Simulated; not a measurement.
# Angle-resolved view of bilayer NdI2, part 2 of 4

Aim: the bands that angle-resolved photoemission would see on bilayer NdI2, and the vacuum level. Spin–orbit coupling is left out of the bands unless a step names it.

DFT, PBEsol+U, plane-wave PAW, default files, scalar-relativistic.

So far. Step 2 (The crystal that the slab is cut from): This run is spin-polarised, with a net moment of 4.00 μB a cell.

In doubt: a part-filled 4f shell, where there is one, can sit in one of many states, so energies may not be the lowest and differences between runs may mislead; derivatives with an open 4f shell can jump between states, which bears on forces and vibrations.

## Step 3: Relaxing the atoms

System of this step: NdI2. The cell holds 6 atoms: 4 I and 2 Nd. Its edges and angles: a = 3.885 Å, b = 3.885 Å, c = 26.063 Å, α = 90.0°, β = 90.0°, γ = 90.0°. It derives from NdI2. How the cell was made: sheets cut from a layered crystal; 2 sheets. Regions: L1, 1 atom (1 I); L2, 1 atom (1 Nd); L3, 1 atom (1 I); rest, 3 atoms (2 I and 1 Nd). Vacuum lies along c.

The cut or typed positions aren't at rest, and spectra shift with geometry, so the relaxation comes first. A dispersion term is on, which sets the spacing of the sheets.

Input file input.yaml:

```yaml
crystal:
  lattice:
    - [3.884679952, 0.0, 0.0]
    - [0.0, 3.884679952, 0.0]
    - [0.0, 0.0, 26.0630036789]
  atoms:
    - { symbol: I, position: [0.5, 0.5, 0.712235777] }
    - { symbol: Nd, position: [0.0, 0.0, 0.639784012], spin: 3.0 }
    - { symbol: I, position: [0.5, 0.5, 0.567332248] }
    - { symbol: I, position: [0.0, 0.0, 0.432667752] }
    - { symbol: Nd, position: [0.5, 0.5, 0.360215988], spin: 3.0 }
    - { symbol: I, position: [0.0, 0.0, 0.287764223] }
magnetization:
  spin_polarized: true
kpoints:
  mp_grid: { grid: [8, 8, 1] }
scf:
  occupations: { method: fermi_dirac, width: 0.05 }
  n_extra_bands: 8
hamiltonian:
  xc: pbesol
  pseudopotentials: { kind: paw }
  dispersion: d3bj
  hubbard:
    projectors: ortho-atomic
    sites: [{ species: Nd, l: f, u_eff: 6 }]
output:
  forces: true
  write_potential: true
  volumetric_format: []
relax:
  f_tol: 0.03
  max_steps: 45
```

Launch:

```bash
$ dft run input.yaml --threads 4 --pin off --max-ram 14336MiB --backend cpu --events-out ev --progress --plain --runs-dir out
```

Numbers of over 12 decimals in the logs are rounded to 6 here.

What it wrote:

```text
[...]
Crystal: 6 atoms, lattice volume = 393.310 Å³
Basis set: ecut = 420 eV, 7767 PW (Γ), exchange–correlation on 54×54×360 points (8 copies of the dense FFT grid, shifted against one another)
Bands: 56, of which v1, the nominal top of the filled ones, is band 48 counted from 1 (47 counted from 0)
Symmetry: 16 space group operations
[...]
k-points: 15 of 64
[...]
Starting moments: Σ|m| = 6 μB on 2 of 6 sites
[...]
SCF iter   1: F=—  HF=-44199.102986 eV  |F-HF|=—  |Δ(HF+E_count)|=         —  Δρ=1.13e-1 (↑1.13e-1 ↓6.54e-2)  dr2=1.39e1  dr2_m=2.84e1  M=8.000 μB ∫|m|=9.185 μB  β_m=1.00  ethr=3.10e-3  ⟨swp⟩=6.6  Hψ=6329  notcnv=0
[...]
SCF iter  15: F=—  HF=-44208.319810 eV  |F-HF|=—  |Δ(HF+E_count)|=   3.65e-3  Δρ=1.32e-4 (↑1.32e-4 ↓2.23e-5)  dr2=6.70e-5  dr2_m=1.65e-5  M=7.998 μB ∫|m|=8.299 μB  β_m=0.30  ethr=4.15e-7  ⟨swp⟩=2.5  Hψ=2564  notcnv=0  defer=36
[...]
spin-set hold released at iteration 15 (site moments contracting): the magnetisation degrees of freedom join the quasi-Newton model from the next iteration; the mixer history was flushed
SCF iter  16: F=—  HF=-44208.322001 eV  |F-HF|=—  |Δ(HF+E_count)|=   2.19e-3  Δρ=4.00e-4 (↑4.00e-4 ↓2.66e-5)  dr2=6.38e-4  dr2_m=1.36e-4  M=7.999 μB ∫|m|=8.304 μB  β_m=0.65  ethr=6.97e-8  ⟨swp⟩=2.7  Hψ=2367  notcnv=0  defer=36
[...]
SCF iter  20: F=-44208.324788 eV  HF=-44208.324795 eV  |F-HF|=7.17e-6  |Δ(HF+E_count)|=   9.47e-7  Δρ=4.33e-5 (↑4.33e-5 ↓8.56e-6)  dr2=1.00e-5  dr2_m=1.96e-6  M=7.999 μB ∫|m|=8.302 μB  ethr=2.34e-8  ⟨swp⟩=11.6  Hψ=15950  notcnv=0
SCF 1 converged in 20 iterations: F = -44208.324788 eV  dr2 = 1.00e-5
[...]
relax step   1: F+E_penalty+E_count = -44208.32478764 eV  Δ(F+E_penalty+E_count) = +0.000e0 eV  max|allowed force component| = 1.389e-1 eV/Å  Δτ_max = 0.0000 Å  (20 SCF iters, dr2 threshold 2.25e-5 eV, accepted)
[...]
Starting moments: Σ|m| = 6 μB on 2 of 6 sites; this step starts from the density that it was given
[...]
iter 1 solved again at ethr=1.25e-3 eV; its pass at ethr=3.10e-3 eV (dr2=1.20e0 eV) is discarded
[...]
SCF iter   8: F=-44208.380410 eV  HF=-44208.380410 eV  |F-HF|=2.77e-7  |Δ(HF+E_count)|=   3.81e-6  Δρ=6.04e-6 (↑6.04e-6 ↓5.08e-6)  dr2=5.22e-7  dr2_m=3.47e-8  M=7.999 μB ∫|m|=8.304 μB  ethr=1.26e-9  ⟨swp⟩=12.4  Hψ=15617  notcnv=0
SCF 2 converged in 8 iterations: F = -44208.380410 eV  dr2 = 5.22e-7
  Residual-converged pass: ⟨swp⟩=1.1  Hψ=1803  notcnv=0  max |occ|·‖R‖ = 7.0e-9 eV (tolerance 1.0e-8 eV)  dr2=5.22e-7  dr2_m=3.47e-8  dr2_onsite=5.45e-8  max |Δocc| = 1.5e-11
relax step   2: F+E_penalty+E_count = -44208.38041044 eV  Δ(F+E_penalty+E_count) = -5.562e-2 eV  max|allowed force component| = 1.008e-1 eV/Å  Δτ_max = 0.1944 Å  (8 SCF iters, dr2 threshold 1.21e-6 eV, accepted)
[...]
SCF iter  10: F=-44208.409152 eV  HF=-44208.409152 eV  |F-HF|=1.67e-9  |Δ(HF+E_count)|=   3.39e-9  Δρ=5.35e-7 (↑5.35e-7 ↓3.79e-7)  dr2=3.56e-9  dr2_m=1.69e-10  M=7.998 μB ∫|m|=8.302 μB  ethr=1.04e-10  ⟨swp⟩=10.3  Hψ=12237  notcnv=0
SCF 3 converged in 10 iterations: F = -44208.409152 eV  dr2 = 3.56e-9
relax step   3: F+E_penalty+E_count = -44208.40915247 eV  Δ(F+E_penalty+E_count) = -2.874e-2 eV  max|allowed force component| = 2.155e-2 eV/Å  Δτ_max = 0.1919 Å  (10 SCF iters, accepted)
[...]
relax step   4: F+E_penalty+E_count = -44209.09617393 eV  Δ(F+E_penalty+E_count) = -6.870e-1 eV  max|allowed force component| = 6.088e-2 eV/Å  Δτ_max = 0.0000 Å  (3 SCF iters, accepted)
[...]
relax step   5: F+E_penalty+E_count = -44209.09870397 eV  Δ(F+E_penalty+E_count) = -2.530e-3 eV  max|allowed force component| = 3.408e-2 eV/Å  Δτ_max = 0.0301 Å  (10 SCF iters, accepted)
[...]
relax step   6: F+E_penalty+E_count = -44209.09916318 eV  Δ(F+E_penalty+E_count) = -4.592e-4 eV  max|allowed force component| = 4.529e-3 eV/Å  Δτ_max = 0.0106 Å  (7 SCF iters, accepted)
SCF iter   1: F=—  HF=-44209.099372 eV  |F-HF|=—  |Δ(HF+E_count)|=         —  Δρ=2.44e-4 (↑2.44e-4 ↓2.44e-4)  dr2=4.61e-5  dr2_m=1.96e-4  M=-0.000 μB ∫|m|=8.292 μB  β_m=0.30  ethr=3.80e-7  ⟨swp⟩=2.0  Hψ=5223  notcnv=0  defer=114
[...]
SCF iter   7: F=-44209.099181 eV  HF=-44209.099181 eV  |F-HF|=1.18e-9  |Δ(HF+E_count)|=   1.00e-7  Δρ=2.02e-6 (↑8.63e-7 ↓2.02e-6)  dr2=3.02e-8  dr2_m=3.67e-9  M=0.000 μB ∫|m|=8.292 μB  ethr=1.04e-10  ⟨swp⟩=12.7  Hψ=21948  notcnv=0
SCF 12 converged in 7 iterations: F = -44209.099181 eV  dr2 = 3.02e-8
relax step   7: F+E_penalty+E_count = -44209.09918079 eV  Δ(F+E_penalty+E_count) = -1.761e-5 eV  max|allowed force component| = 1.528e-3 eV/Å  Δτ_max = 0.0023 Å  (7 SCF iters, accepted)
[...]
SCF converged after 7 iterations
Magnetization: 0.0000 μB (48.0000 up, 48.0000 down)
Absolute magnetization: 8.2881 μB (∫|ρ↑−ρ↓|, with the PAW one-centre terms)
[...]
Per-site moments (μB) at R_I (Å): [(-0.027488, 1.374234), (3.888804, 1.367033), (-0.025048, 1.367033), (0.025048, 1.367029), (-3.888814, 1.367029), (0.027491, 1.374236)]
Free energy (F): -44209.099181 eV
[...]
Internal energy: -44209.093346 eV  (E = F + TS)
E sigma→0 (E₀):  -44209.096263 eV
Entropy (-TS):   -0.005835 eV (-0.973 meV/atom)
Fermi energy:    2.742193 eV
[...]
--- Forces (eV/Å), atoms counted from 1 ---
  atom   1  I     -0.00098972     0.00000000     0.00049873
  atom   2  Nd     0.00152219     0.00000000    -0.00078801
  atom   3  I     -0.00053583     0.00000000    -0.00048012
  atom   4  I     -0.00053488     0.00000000     0.00063716
  atom   5  Nd     0.00152819     0.00000000     0.00065600
  atom   6  I     -0.00099107     0.00000000    -0.00048487
  max |Σ_I F_I| component: 3.89e-5 eV/Å
--- Band table (eV; the first three rows and the last of 50) ---
  k-point 0 ↑: bands = [... 44 lower, 2.0918, 2.1036, 2.4802, 2.5965, 2.6777, 3.2346, 4.4876, 5.1541, ... 4 higher]
  k-point 1 ↑: bands = [... 44 lower, 2.0946, 2.1232, 2.3908, 2.4685, 3.1536, 3.6265, 4.7890, 5.3464, ... 4 higher]
  k-point 2 ↑: bands = [... 44 lower, 2.1000, 2.1691, 2.3423, 2.4289, 3.5638, 4.1446, 5.4850, 5.8590, ... 4 higher]
  k-point 24 ↓: bands = [... 44 lower, 2.1957, 2.2200, 2.3201, 2.4203, 4.4670, 4.7742, 6.2706, 6.2738, ... 4 higher]
Occupation matrices written to <dir>
[...]
--- Relaxed structure (7 steps of the walk, 7 accepted, 0 SCFs on fresh bases) ---
  F+E_penalty+E_count = -44209.09918079 eV   max|allowed force component| = 1.528e-3 eV/Å
  atoms:
    - { symbol: I, position: [0.493914, 0.5, 0.699710] }
    - { symbol: Nd, position: [4.041619906648595e-5, 0, 0.626454] }
    - { symbol: I, position: [0.506046, 0.5, 0.554393] }
    - { symbol: I, position: [0.0060455, 0, 0.445607] }
    - { symbol: Nd, position: [0.500040, 0.5, 0.373546] }
    - { symbol: I, position: [-0.00608587, 0, 0.300290] }
[...]
Stability of the state it starts from, as read at its close in the collinear treatment: not read negative (Ritz values of 1 − χ₀K, real part plus size of imaginary part, from 0.53 to 1.0, by its mixing steps under the symmetry group of the SCF that read it); nothing settles its magnetic order
[...]
SCF iter   3: F=-44209.099181 eV  HF=-44209.099181 eV  |F-HF|=2.18e-8  |Δ(HF+E_count)|=   1.38e-8  Δρ=9.27e-7 (↑8.75e-7 ↓9.27e-7)  dr2=5.92e-9  dr2_m=1.11e-9  M=-0.000 μB ∫|m|=8.292 μB  ethr=1.97e-11  ⟨swp⟩=1.7  Hψ=8022  notcnv=0
SCF 1 converged in 3 iterations: F = -44209.099181 eV  dr2 = 5.92e-9
Starting moments: Σ|m| = 7.78 μB on 2 of 6 sites
SCF iter   1: F=—  HF=-44200.057499 eV  |F-HF|=—  |Δ(HF+E_count)|=         —  Δρ=1.23e-1 (↑1.23e-1 ↓6.08e-2)  dr2=2.45e1  dr2_m=3.00e1  M=8.260 μB ∫|m|=10.100 μB  β_m=1.00  ethr=3.10e-3  ⟨swp⟩=6.2  Hψ=11037  notcnv=0
[...]
SCF iter 100: F=—  HF=-44208.428911 eV  |F-HF|=—  |Δ(HF+E_count)|=   1.05e-4  Δρ=2.43e-4 (↑2.43e-4 ↓3.44e-6)  dr2=2.14e-4  dr2_m=5.34e-5  M=7.936 μB ∫|m|=8.192 μB  β_m=0.69  ethr=3.75e-10  ⟨swp⟩=1.9  Hψ=12507  notcnv=0
[...]
SCF converged after 7 iterations
Magnetization: 0.0000 μB (48.0000 up, 48.0000 down)
Absolute magnetization: 8.2881 μB (∫|ρ↑−ρ↓|, with the PAW one-centre terms)
[...]
Per-site moments (μB) at R_I (Å): [(-0.027488, 1.374234), (3.888804, 1.367033), (-0.025048, 1.367033), (0.025048, 1.367029), (-3.888814, 1.367029), (0.027491, 1.374236)]
Free energy (F): -44209.099181 eV
[...]
Internal energy: -44209.093346 eV  (E = F + TS)
E sigma→0 (E₀):  -44209.096263 eV
Entropy (-TS):   -0.005835 eV (-0.973 meV/atom)
Fermi energy:    2.742193 eV
[...]
--- Forces (eV/Å), atoms counted from 1 ---
  atom   1  I     -0.00098972     0.00000000     0.00049873
  atom   2  Nd     0.00152219     0.00000000    -0.00078801
  atom   3  I     -0.00053583     0.00000000    -0.00048012
  atom   4  I     -0.00053488     0.00000000     0.00063716
  atom   5  Nd     0.00152819     0.00000000     0.00065600
  atom   6  I     -0.00099107     0.00000000    -0.00048487
  max |Σ_I F_I| component: 3.89e-5 eV/Å
--- Band table (eV; the first three rows and the last of 50) ---
  k-point 0 ↑: bands = [... 44 lower, 2.0918, 2.1036, 2.4802, 2.5965, 2.6777, 3.2346, 4.4876, 5.1541, ... 4 higher]
  k-point 1 ↑: bands = [... 44 lower, 2.0946, 2.1232, 2.3908, 2.4685, 3.1536, 3.6265, 4.7890, 5.3464, ... 4 higher]
  k-point 2 ↑: bands = [... 44 lower, 2.1000, 2.1691, 2.3423, 2.4289, 3.5638, 4.1446, 5.4850, 5.8590, ... 4 higher]
  k-point 24 ↓: bands = [... 44 lower, 2.1957, 2.2200, 2.3201, 2.4203, 4.4670, 4.7742, 6.2706, 6.2738, ... 4 higher]
--- Relaxed structure (7 steps of the walk, 7 accepted, 0 SCFs on fresh bases) ---
  F+E_penalty+E_count = -44209.09918079 eV   max|allowed force component| = 1.528e-3 eV/Å
  atoms:
    - { symbol: I, position: [0.493914, 0.5, 0.699710] }
    - { symbol: Nd, position: [4.041619906648595e-5, 0, 0.626454] }
    - { symbol: I, position: [0.506046, 0.5, 0.554393] }
    - { symbol: I, position: [0.0060455, 0, 0.445607] }
    - { symbol: Nd, position: [0.500040, 0.5, 0.373546] }
    - { symbol: I, position: [-0.00608587, 0, 0.300290] }
```

Wall time 48 min (4 threads of Arm Neoverse V1, shared host); peak memory 3.6 GiB; 3.2 h of CPU time.

The steps of the relaxation:

```
step  energy less that of the first step (eV)  largest force component (eV/Å)
   1                                   0.0000                          0.1389
   2                                  -0.0556                          0.1008
   3                                  -0.0844                          0.0216
   4                                  -0.7714                          0.0609
   5                                  -0.7739                          0.0341
   6                                  -0.7744                          0.0045
   7                                  -0.7744                          0.0015
   7                                  -0.7744                          0.0015
```

The atoms that moved most (Å):

```
atom      dx     dy      dz  length
 Nd5   0.000  0.000   0.347   0.347
 Nd2   0.000  0.000  -0.347   0.347
  I3   0.023  0.000  -0.337   0.338
  I4   0.023  0.000   0.337   0.338
  I6  -0.024  0.000   0.326   0.327
  I1  -0.024  0.000  -0.326   0.327
```

The relaxed structure:

```xyz
6
Lattice="3.8847 0.0000 0.0000 0.0000 3.8847 0.0000 0.0000 0.0000 26.0630" Properties=species:S:1:pos:R:3
I     1.9187    1.9423   18.2365
Nd    0.0002    0.0000   16.3273
I     1.9658    1.9423   14.4491
I     0.0235    0.0000   11.6139
Nd    1.9425    1.9423    9.7357
I    -0.0236    0.0000    7.8265
```

This step gave:

| Property | Result |
| --- | --- |
| free energy | -44209.0992 eV |
| energy at zero smearing | -44209.0963 eV |
| smearing term TS | 0.005835 eV |
| Fermi energy | 2.742 eV |
| absolute magnetization | 8.288 μB |
| site moments | -0.02749, 3.889, -0.02505, 0.02505, -3.889, 0.02749 μB |
| work function, upper face | 4.762 eV |
| work function, lower face | 4.762 eV |

The relaxation ends 129 meV an atom lower, with a largest force component of 0.0015 eV/Å.

## Step 4: Bands by layer

The main run: bands along the zone's path, each state's share in the top and middle regions, the DOS and the planar potential.

Input file input.yaml:

```yaml
crystal:
  lattice:
    - [3.884679952, 0.0, 0.0]
    - [0.0, 3.884679952, 0.0]
    - [0.0, 0.0, 26.0630036789]
  atoms:
    - { symbol: I, position: [0.4939136214, 0.5, 0.6997098488] }
    - { symbol: Nd, position: [4.04162e-05, 0.0, 0.626454396], spin: 3.0 }
    - { symbol: I, position: [0.5060460946, 0.5, 0.5543925955] }
    - { symbol: I, position: [0.0060455025, 0.0, 0.4456069779] }
    - { symbol: Nd, position: [0.5000402371, 0.5, 0.3735459166], spin: 3.0 }
    - { symbol: I, position: [-0.0060858718, 0.0, 0.3002902652] }
magnetization:
  spin_polarized: true
kpoints:
  mp_grid: { grid: [10, 10, 1] }
scf:
  occupations: { method: fermi_dirac, width: 0.05 }
  n_extra_bands: 12
hamiltonian:
  xc: pbesol
  pseudopotentials: { kind: paw }
  hubbard:
    projectors: ortho-atomic
    sites: [{ species: Nd, l: f, u_eff: 6 }]
output:
  forces: true
  write_potential: true
  volumetric_format: []
  dos:
    projected: true
    de: 0.05
    e_range: [-30, 12]
    method: { smearing: { sigma: 0.15, scheme: gaussian } }
  eigenstates:
    kpoints:
      - [0.5, 0.5, 0.0]
      - [0.475, 0.475, 0.0]
      - [0.45, 0.45, 0.0]
      - [0.425, 0.425, 0.0]
      - [0.4, 0.4, 0.0]
      - [0.375, 0.375, 0.0]
      # [... 40 more points ...]
      - [0.5, 0.42857143, 0.0]
      - [0.5, 0.46428571, 0.0]
    e_range: [-8.0, 4.0]
    unfold:
      supercell_matrix: [[1, 0, 0], [0, 1, 0], [0, 0, 1]]
      layers:
        axis: 3
        edges: [0.146816, 0.409576, 0.409676, 0.590323, 0.590423, 0.853184]
```

What it wrote:

```text
Warning: the atoms were moved onto the symmetric positions of the space group found under crystal.symmetry.tolerance 1.0e-5 (fractional; no operation is sought that the atoms, as they stand in a round, miss by more than twice it, and no atom is moved by as much as it), and the run uses the moved positions. Before a round's move an operation carried an atom to 1.14e-5 Å from where it should land, the largest such dist [...]
[...]
Crystal: 6 atoms, lattice volume = 393.310 Å³
Basis set: ecut = 420 eV, 7767 PW (Γ), exchange–correlation on 54×54×360 points (8 copies of the dense FFT grid, shifted against one another)
Bands: 69, of which v1, the nominal top of the filled ones, is band 48 counted from 1 (47 counted from 0)
Symmetry: 4 space group operations
[...]
k-points: 36 of 100 (time reversal used)
[...]
SCF iter   1: F=—  HF=-44205.871065 eV  |F-HF|=—  |Δ(HF+E_count)|=         —  Δρ=2.23e-2 (↑1.93e-2 ↓2.23e-2)  dr2=2.36e0  dr2_m=1.40e0  M=6.145 μB ∫|m|=6.258 μB  β_m=0.30  ethr=3.10e-3  ⟨swp⟩=9.2  Hψ=23886  notcnv=0  defer=32
[...]
SCF iter  17: F=—  HF=-44207.087598 eV  |F-HF|=—  |Δ(HF+E_count)|=   1.07e-2  Δρ=1.07e-3 (↑1.07e-3 ↓6.98e-5)  dr2=4.33e-3  dr2_m=1.03e-3  M=8.000 μB ∫|m|=8.255 μB  β_m=0.50  ethr=1.13e-7  ⟨swp⟩=3.8  Hψ=11265  notcnv=0  defer=42  recentre
Bands: 60, of which v1, the nominal top of the filled ones, is band 48 counted from 1 (47 counted from 0)
[...]
SCF iter   1: F=—  HF=-44207.175100 eV  |F-HF|=—  |Δ(HF+E_count)|=         —  Δρ=1.48e-2 (↑1.48e-2 ↓7.06e-5)  dr2=1.26e-1  dr2_m=1.97e-1  M=8.000 μB ∫|m|=8.272 μB  ethr=1.04e-6  ⟨swp⟩=16.3  Hψ=36554  notcnv=0  defer=22
iteration 1: the SCF starts in the orbital order of the open f shells that the search before it chose, by its bands or by converging an SCF in each of two, with that order's moments; the next order that was found lies 617 meV higher
[...]
SCF iter   2: F=—  HF=-44207.228019 eV  |F-HF|=—  |Δ(HF+E_count)|=   5.29e-2  Δρ=3.08e-3 (↑3.08e-3 ↓7.99e-4)  dr2=5.96e-2  dr2_m=6.08e-3  M=8.000 μB ∫|m|=8.308 μB  β_m=0.30  ethr=1.04e-6  ⟨swp⟩=8.1  Hψ=16035  notcnv=0
[...]
SCF iter  32: F=-44207.193338 eV  HF=-44207.193338 eV  |F-HF|=3.57e-8  |Δ(HF+E_count)|=   2.37e-8  Δρ=1.19e-6 (↑1.19e-6 ↓1.61e-7)  dr2=3.29e-9  dr2_m=1.28e-9  M=8.000 μB ∫|m|=8.296 μB  ethr=4.86e-11  ⟨swp⟩=11.3  Hψ=35085  notcnv=0
SCF 1 converged in 32 iterations: F = -44207.193338 eV  dr2 = 3.29e-9
[...]
SCF converged after 49 iterations (17 of them in the search for the orbital order of the open f shells)
Magnetization: 8.0000 μB (52.0000 up, 44.0000 down)
Absolute magnetization: 8.2925 μB (∫|ρ↑−ρ↓|, with the PAW one-centre terms)
[...]
Per-site moments (μB) at R_I (Å): [(-0.027967, 1.374235), (3.889625, 1.367031), (-0.028411, 1.367031), (-0.028411, 1.367031), (3.889625, 1.367031), (-0.027967, 1.374235)]
Free energy (F): -44207.193338 eV
[...]
Internal energy: -44207.188884 eV  (E = F + TS)
E sigma→0 (E₀):  -44207.191111 eV
Entropy (-TS):   -0.004454 eV (-0.742 meV/atom)
Fermi energy:    2.751403 eV
[...]
--- Forces (eV/Å), atoms counted from 1 ---
  atom   1  I     -0.00037593     0.00000000     0.08468740
  atom   2  Nd     0.00130963    -0.00000000     0.07165828
  atom   3  I     -0.00093179    -0.00000000     0.01788875
  atom   4  I     -0.00093179    -0.00000000    -0.01788875
  atom   5  Nd     0.00130963    -0.00000000    -0.07165828
  atom   6  I     -0.00037593     0.00000000    -0.08468740
  max |Σ_I F_I| component: 3.82e-6 eV/Å
--- Band table (eV; the first three rows and the last of 72) ---
  k-point 0 ↑: bands = [... 44 lower, 2.0979, 2.1048, 2.1128, 2.1172, 2.4812, 2.5202, 2.5896, 2.6091, ... 8 higher]
  k-point 1 ↑: bands = [... 44 lower, 2.1068, 2.1088, 2.1203, 2.1267, 2.4026, 2.4145, 2.4773, 2.5103, ... 8 higher]
  k-point 2 ↑: bands = [... 44 lower, 2.1042, 2.1078, 2.1595, 2.1638, 2.3357, 2.3451, 2.4568, 2.4758, ... 8 higher]
  k-point 35 ↓: bands = [... 44 lower, 4.7833, 4.7833, 6.4935, 6.4935, 6.8092, 6.8092, 7.2983, 7.2983, ... 8 higher]
Occupation matrices written to <dir>
```

Elapsed: 9.8 min, on 4 threads; peak memory 2.3 GiB.

This step gave:

```yaml
free_energy: -44207.1933 eV
energy_at_zero_smearing: -44207.1911 eV
smearing_term_ts: 0.004454 eV
fermi_energy: 2.751 eV
magnetization: 8.000 μB
absolute_magnetization: 8.293 μB
site_moments: -0.02797, 3.890, -0.02841, -0.02841, 3.890, -0.02797 μB
symmetry_operations: 4
zero_of_energy: Fermi level
share_of_occupied_states_in_no_projected_shell: 0.004 of the occupied states in the window
dos_at_the_fermi_level: 0.615 states/eV/cell
work_function_upper_face: 4.753 eV
work_function_lower_face: 4.753 eV
```

(Continued in part 3 of 4.)

[Logs are printed without paths, hosts, clocks, repeated set-up lines and the standing remarks that a program may print on its own settings, such as how far it seeks lower states.]

[Hosts, paths, dates, database ids (printed as entryN), source tags and the programs' standing remarks are cut or masked in the printed files.]

[Maps of the electrostatic potential energy from the program leave out the sawtooth potential of an applied field or a dipole correction, so their vacuum need not be flat; work functions include it.]
